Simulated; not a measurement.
# Cost against accuracy in the optics of ZrBr (model structure)

Aim: to see which settings the spectrum of ZrBr (model structure) depends on, and what each costs. The structure is a model built here, which may or may not match a known phase.

Main program and level: unnamed code; DFT, PBE, plane-wave PAW, default files, scalar-relativistic, independent-particle optical response without local fields.

### Step 1. The structure

The cell holds 4 atoms: 2 Zr and 2 Br. Its edges and angles: a = 3.609 Å, b = 3.609 Å, c = 38.384 Å, α = 90.0°, β = 90.0°, γ = 60.0°. All Cl replaced by Br in a single layer of ZrCl. Vacuum lies along c. The height across the vacuum is the one that the program set for its solve, not the one typed.

### Step 2. Relaxation

The structure was built or cut out here, so it is relaxed before any spectrum is computed.

This step: DFT, PBE, plane-wave PAW, default files, scalar-relativistic, relaxation.

input.yaml reads:

```yaml
crystal:
  lattice:
    - [3.6094296, 0.0, 0.0]
    - [1.8047148, 3.12585773, 0.0]
    - [0.0, 0.0, 22.888944]
  atoms:
    - { symbol: Zr, position: [0.33333333, 0.33333333, 0.54816426] }
    - { symbol: Zr, position: [0.66666667, 0.66666667, 0.45183574] }
    - { symbol: Br, position: [0.0, 0.0, 0.34071272] }
    - { symbol: Br, position: [0.0, 0.0, 0.65928728] }
  periodic: [true, true, false]
kpoints:
  mp_grid: { grid: [9, 9, 1] }
scf:
  occupations: { method: fermi_dirac, width: 0.05 }
hamiltonian:
  xc: pbe
  pseudopotentials: { kind: paw }
output:
  forces: true
  stress: true
relax:
  f_tol: 0.02
  max_steps: 50
  cell: {}
```

Started as:

```console
> dft run input.yaml --threads 4 --pin off --max-ram 8192MiB --backend cpu --events-out ev --progress --plain --runs-dir out
```

Numbers of over 12 decimals in the logs are rounded to 6 here.

What it wrote:

```text
[...]
cell:  # Å, volume = 415.2367 Å³
    - [3.534348, 0, 0]
    - [1.767174, 3.060835, 0]
    - [0, 0, 38.383671]
  atoms:
    - { symbol: Zr, position: [0.333333, 0.333333, 0.328693] }
    - { symbol: Zr, position: [0.666667, 0.666667, 0.267627] }
    - { symbol: Br, position: [1.194755787525028e-17, 0, 0.218353] }
    - { symbol: Br, position: [-1.1947557875250282e-17, 0, 0.377967] }
[key lines of the parts left out:]
SCF converged after 7 iterations
Free energy (F): -13938.095832 eV
Fermi energy:    -3.556717 eV
P = ½ c Tr σ = -0.0002 N/m
```

The job ended after 19 s (4 threads of Intel Xeon Platinum 8559C (Emerald Rapids), shared host; peak memory 0.83 GiB).

With the open boundary the program solves in a cell lengthened to 38.4 Å along the normal; volumes below are of that cell.

Relaxation path:

```csv
step,energy less that of the first step (eV),largest force component (eV/Å),volume (Å³)
1,0.0000,3.2860,433.07
2,-1.4241,1.5937,428.93
3,-1.9394,0.7121,422.71
4,-2.1624,0.6261,414.07
5,-2.1834,0.1474,416.34
6,-2.1854,0.0135,415.54
7,-2.1855,0.0013,415.24
8*,-2.1851,0.0013,415.24
```

Relaxation steps marked * repeat the geometry before them on a plane-wave basis chosen anew for their cell, so energy and pressure can jump there.

Forces are held to the 12 operations that the run works with; a distortion that breaks them can't arise in this run.

```csv
cell as run,before,after,change
a (Å),3.609,3.534,-2.1 %
b (Å),3.609,3.534,-2.1 %
```

The atoms that moved most (Å, along periodic axes as changes of fractional coordinates times the final cell, across vacuum about the mean position):

```csv
atom,dx,dy,dz,length
Br3,0.000,0.000,0.583,0.583
Br4,0.000,0.000,-0.583,0.583
Zr2,0.000,0.000,-0.070,0.070
Zr1,0.000,0.000,0.070,0.070
```

The relaxed structure:

```cif
data_structure
_symmetry_space_group_name_H-M 'P 1'
_symmetry_Int_Tables_number 1
_cell_length_a 3.5343
_cell_length_b 3.5343
_cell_length_c 38.3837
_cell_angle_alpha 90.000
_cell_angle_beta 90.000
_cell_angle_gamma 60.000
_cell_volume 415.24
loop_
_atom_site_label
_atom_site_type_symbol
_atom_site_fract_x
_atom_site_fract_y
_atom_site_fract_z
_atom_site_occupancy
Zr1 Zr 0.33333 0.33333 0.32869 1
Zr2 Zr 0.66667 0.66667 0.26763 1
Br3 Br 0.00000 0.00000 0.21835 1
Br4 Br 0.00000 0.00000 0.37797 1
```

The relaxation ends with a largest force component of 0.0013 eV/Å.

### Step 3. Spectrum

With the density converged, the vertical transitions are summed over the zone.

This step: DFT, PBE, plane-wave PAW, default files, scalar-relativistic, independent-particle optical response without local fields.

input.yaml reads:

```yaml
crystal:
  lattice:
    - [3.5343479109, 0.0, 0.0]
    - [1.7671739554, 3.0608350766, 0.0]
    - [0.0, 0.0, 21.13]
  atoms:
    - { symbol: Zr, position: [0.3333333333, 0.3333333333, 0.5554648282] }
    - { symbol: Zr, position: [0.6666666667, 0.6666666667, 0.4445351718] }
    - { symbol: Br, position: [0.0, 0.0, 0.3550269896] }
    - { symbol: Br, position: [0.0, 0.0, 0.6449730104] }
kpoints:
  mp_grid: { grid: [11, 11, 1] }
scf:
  occupations: { method: fermi_dirac, width: 0.05 }
hamiltonian:
  xc: pbe
  pseudopotentials: { kind: paw }
output:
  optics:
    e_range: [0, 15]
    de: 0.05
    sigma: 0.1
    drude_damping: 0.05
    nscf_kmesh: { grid: [21, 21, 1] }
    bands: { spectra_wanted_up_to: 15 }
```

What it wrote:

```text
[...]
Crystal: 4 atoms, lattice volume = 228.586 Å³
Basis set: ecut = 420 eV, 4445 PW (Γ)
Bands: 23, of which v1, the nominal top of the filled ones, is band 19 counted from 1 (18 counted from 0)
[...]
k-points: 16 of 121
[...]
SCF 1 converged in 10 iterations: F = -13938.094943 eV  dr2 = 3.66e-13
[...]
SCF converged after 10 iterations
Free energy (F): -13938.094943 eV
[...]
Fermi energy:    2.528438 eV
[...]
(head of the table of spectra)
# intraband_term = drude
# n_periodic_directions = 2
# eps1_interband_at_0(xx yy zz xy xz yz) = 22.428565 22.428565 5.582435 -0.000000 0.000000 0.000000
# eps1_interband_at_0_completed(xx yy zz) = 22.440076 22.440076 5.592781
# k_sum = mesh_cells
# eps2_relative_error = 0.0005
# drude_weight_relative_error = 0.0100
# eps1_interband_at_0_relative_error = 0.0037
# f_sum_interband_n_eff(xx yy zz) = 33.039343 33.039343 33.247426
# f_sum_interband_n_eff_momentum_only(xx yy zz) = 31.281150 31.281150 31.428734
# fermi_ev = 2.540972
# fermi_mp_grid = 21 21 1
# fermi_mp_shift = 0 0 0
# occupation_method = fermi_dirac
# smearing_width_ev = 5e-2
# drude_damping_ev = 5e-2
# drude_plasma_energy_squared_ev2(xx yy zz xy xz yz) = 0.411063 0.411063 0.000000 0.000000 0.000000 0.000000
# drude_plasma_energy_ev(xx yy zz) = 0.641142 0.641142 0.000000
# f_sum_intraband_n_eff(xx yy zz) = 0.068146 0.068146 0.000000
# f_sum_n_eff(xx yy zz) = 33.107490 33.107490 33.247426 of n_electrons = 38.000000
```

The job ended after 44 s (4 threads; peak memory 2.2 GiB).

Read-outs, printed or worked out from the files:

| Quantity | Value |
| --- | --- |
| strongest absorbance peak | 2.709 eV |
| peak absorbance | 26.14 % |
| bands summed | 88 |
| spectra valid up to | 21.86 eV |
| program's estimate of the k-sum error in Im epsilon | 0.05 % |
| electrons in the f-sum | 33.11 |

The absorbance of the free sheet, E ∥ x or y has structure finer than the step of the table below, so its rows give means over 0.5 eV, whole bins alone (the curve runs from 0.3 to 15 eV). Peaks (eV: height): 2.70: 26.1, 4.40: 20.2, 5.15: 16.2, 6.00: 15.6, 8.90: 17.3, 10.30: 17.3, 11.55: 15.6.

The absorbance of the free sheet, E ∥ x or y by photon energy; means over each step:

```csv
photon energy (eV),"absorbance of the free sheet, E ∥ x or y (%)"
1.0,3.70
1.5,5.10
2.0,7.07
2.5,15.8
3.0,11.9
3.5,6.25
4.0,7.88
4.5,17.3
5.0,14.3
5.5,11.7
6.0,13.2
6.5,12.4
7.0,11.0
7.5,9.18
8.0,11.0
8.5,11.4
9.0,15.5
9.5,14.5
10.0,14.5
10.5,16.4
11.0,13.9
11.5,14.4
12.0,13.1
12.5,12.3
13.0,14.2
13.5,12.6
14.0,9.68
14.5,7.28
```

### Step 4. Sum at the mesh points, 20×20×1

How good is the plain sum over mesh points?

input.yaml, as its differences from that of step 3:

```diff
@@ -23,3 +23,4 @@
     drude_damping: 0.05
-    nscf_kmesh: { grid: [21, 21, 1] }
+    nscf_kmesh: { grid: [20, 20, 1] }
+    kdotp_interpolation: "off"
     bands: { spectra_wanted_up_to: 15 }
```

What it wrote:

```text
[...]
Crystal: 4 atoms, lattice volume = 228.586 Å³
Basis set: ecut = 420 eV, 4445 PW (Γ)
Bands: 23, of which v1, the nominal top of the filled ones, is band 19 counted from 1 (18 counted from 0)
[...]
k-points: 16 of 121
[...]
SCF 1 converged in 10 iterations: F = -13938.094943 eV  dr2 = 3.66e-13
[...]
SCF converged after 10 iterations
Free energy (F): -13938.094943 eV
[...]
Fermi energy:    2.528438 eV
[...]
(head of the table of spectra)
# intraband_term = drude
# n_periodic_directions = 2
[...]
# eps1_interband_at_0_completed(xx yy zz) = 22.473138 22.473138 5.592517
# k_sum = mesh_points (output.optics.kdotp_interpolation: off)
# f_sum_interband_n_eff(xx yy zz) = 33.041051 33.041051 33.250609
# f_sum_interband_n_eff_momentum_only(xx yy zz) = 31.282697 31.282697 31.431908
# fermi_ev = 2.541242
# fermi_mp_grid = 20 20 1
# fermi_mp_shift = 0 0 0
# occupation_method = fermi_dirac
# smearing_width_ev = 5e-2
# intraband_participation_number = 33.652269 of 400 mesh points
# intraband_mesh_spread = 0.894838
# drude_damping_ev = 5e-2
[...]
# drude_plasma_energy_ev(xx yy zz) = 0.629993 0.629993 0.000000
# intraband_mesh_error_estimate(xx yy zz lowest highest) = -0.142268 -0.142268 none -0.142268 -0.142268
# f_sum_intraband_n_eff(xx yy zz) = 0.065797 0.065797 0.000000
# f_sum_n_eff(xx yy zz) = 33.106848 33.106848 33.250609 of n_electrons = 38.000000
```

Elapsed: 14 s, on 4 threads; peak memory 1.1 GiB; 53 s of CPU time.

Numbers from this step:

```
spectra valid up to : 21.97 eV
```

The sum runs over mesh points 0.10 Å⁻¹ apart with no interpolation, so peaks are partly noise of the mesh, and the Drude plasma energy, a sum over the Fermi surface, isn't converged.

The absorbance of the free sheet has structure finer than the step of the table below, so its rows give means over 0.5 eV, whole bins alone (the curve runs from 0.3 to 15 eV). Peaks (eV: height): base run 2.70: 26.1, 4.40: 20.2, 5.15: 16.2, 6.00: 15.6, 8.90: 17.3, 10.30: 17.3, 11.55: 15.6; sum at the mesh points, 20×20×1 2.70: 26.1, 4.50: 20.9, 6.00: 16.0, 8.95: 17.7, 9.40: 17.5, 10.40: 18.7, 10.85: 18.0.

The runs together. The absorbance of the free sheet by photon energy; means over each step:

```csv
photon energy (eV),base run (%),"sum at the mesh points, 20×20×1 (%)"
1.0,3.70,3.85
1.5,5.10,5.03
2.0,7.07,7.07
2.5,15.8,15.8
3.0,11.9,11.8
3.5,6.25,6.22
4.0,7.88,8.00
4.5,17.3,16.9
5.0,14.3,14.4
5.5,11.7,11.9
6.0,13.2,13.2
6.5,12.4,12.4
7.0,11.0,11.0
7.5,9.18,9.16
8.0,11.0,11.0
8.5,11.4,11.5
9.0,15.5,14.9
9.5,14.5,14.8
10.0,14.5,14.6
10.5,16.4,16.0
11.0,13.9,14.1
11.5,14.4,14.5
12.0,13.1,13.1
12.5,12.3,12.4
13.0,14.2,14.0
13.5,12.6,12.8
14.0,9.68,9.41
14.5,7.28,7.35
```

### Step 5. Uniaxial strain, x +4.0 %

Deforming the cell changes overlaps and with them gaps and oscillator strengths.

input.yaml, as its differences from that of step 4:

```diff
@@ -2,4 +2,4 @@
   lattice:
-    - [3.5343479109, 0.0, 0.0]
-    - [1.7671739554, 3.0608350766, 0.0]
+    - [3.6757218273, 0.0, 0.0]
+    - [1.8378609137, 3.0608350766, 0.0]
     - [0.0, 0.0, 21.13]
@@ -24,3 +24,2 @@
     nscf_kmesh: { grid: [20, 20, 1] }
-    kdotp_interpolation: "off"
     bands: { spectra_wanted_up_to: 15 }
```

What it wrote:

```text
[...]
Crystal: 4 atoms, lattice volume = 237.729 Å³
Basis set: ecut = 420 eV, 4611 PW (Γ)
Bands: 23, of which v1, the nominal top of the filled ones, is band 19 counted from 1 (18 counted from 0)
[...]
k-points: 36 of 121
[...]
SCF 1 converged in 10 iterations: F = -13938.044766 eV  dr2 = 8.10e-13
[...]
SCF converged after 10 iterations
Free energy (F): -13938.044766 eV
[...]
Fermi energy:    2.203442 eV
[...]
(head of the table of spectra)
# intraband_term = drude
# n_periodic_directions = 2
[...]
# eps1_interband_at_0_completed(xx yy zz) = 21.874344 22.877439 5.534601
# k_sum = mesh_cells
# eps2_relative_error = 0.0004
# drude_weight_relative_error = 0.0109
# eps1_interband_at_0_relative_error = 0.0037
# f_sum_interband_n_eff(xx yy zz) = 33.015104 33.039793 33.208269
# f_sum_interband_n_eff_momentum_only(xx yy zz) = 31.235066 31.277601 31.385295
# fermi_ev = 2.191981
# fermi_mp_grid = 20 20 1
# fermi_mp_shift = 0 0 0
# occupation_method = fermi_dirac
# smearing_width_ev = 5e-2
# drude_damping_ev = 5e-2
[...]
# drude_plasma_energy_ev(xx yy zz) = 0.568328 0.440804 0.000000
# f_sum_intraband_n_eff(xx yy zz) = 0.055689 0.033501 0.000000
# f_sum_n_eff(xx yy zz) = 33.070793 33.073294 33.208269 of n_electrons = 38.000000
```

The job ended after 84 s (4 threads; peak memory 2.7 GiB; 5.4 min of CPU time).

Read-outs, printed or worked out from the files:

| Quantity | Value |
| --- | --- |
| strongest absorbance peak | 2.512 eV |
| peak absorbance | 23.20 % |
| bands summed | 90 |
| spectra valid up to | 21.79 eV |
| program's estimate of the k-sum error in Im epsilon | 0.04 % |
| electrons in the f-sum | 33.07 |

The atoms keep their fractional positions in the strained cell; they aren't relaxed. The gap is so small that the smearing puts carriers across it; at a true gap they would be absent, and excitons are missing too.

The strongest peak goes from 2.71 to 2.51 eV, at 1.9 times the base run's time.

### Step 6. What came out

- strongest absorbance peak: 2.71 eV
- peak absorbance: 26.1 %

**Reading.** In the base run the highest peak of the absorbance, the carriers’ rise at the lowest energies apart, is 26.1 % of normally incident light, at 2.71 eV (E ∥ x, up to 15 eV). The carriers' damping of 0.05 eV is typed, not computed; it shapes the response at the lowest energies. The run has no spin polarisation; magnetic order or correlation, untested here, could change the spectrum. In the base run the cell is 21.1 Å high, and the in-plane polarisability is (ε − 1) times that height over 4π; a run in another cell uses its own height. Bands touch or overlap by little at this level, so the carriers are few and their weight hangs on smearing, mesh and functional. The Fermi-Dirac width of 0.05 eV acts as an electron temperature of 580 K in the carriers' term.

[Logs are printed without paths, hosts, clocks, repeated set-up lines and the standing remarks that a program may print on its own settings, such as how far it seeks lower states.]

[Hosts, paths, dates, database ids (printed as entryN), source tags and the programs' standing remarks are cut or masked in the printed files.]
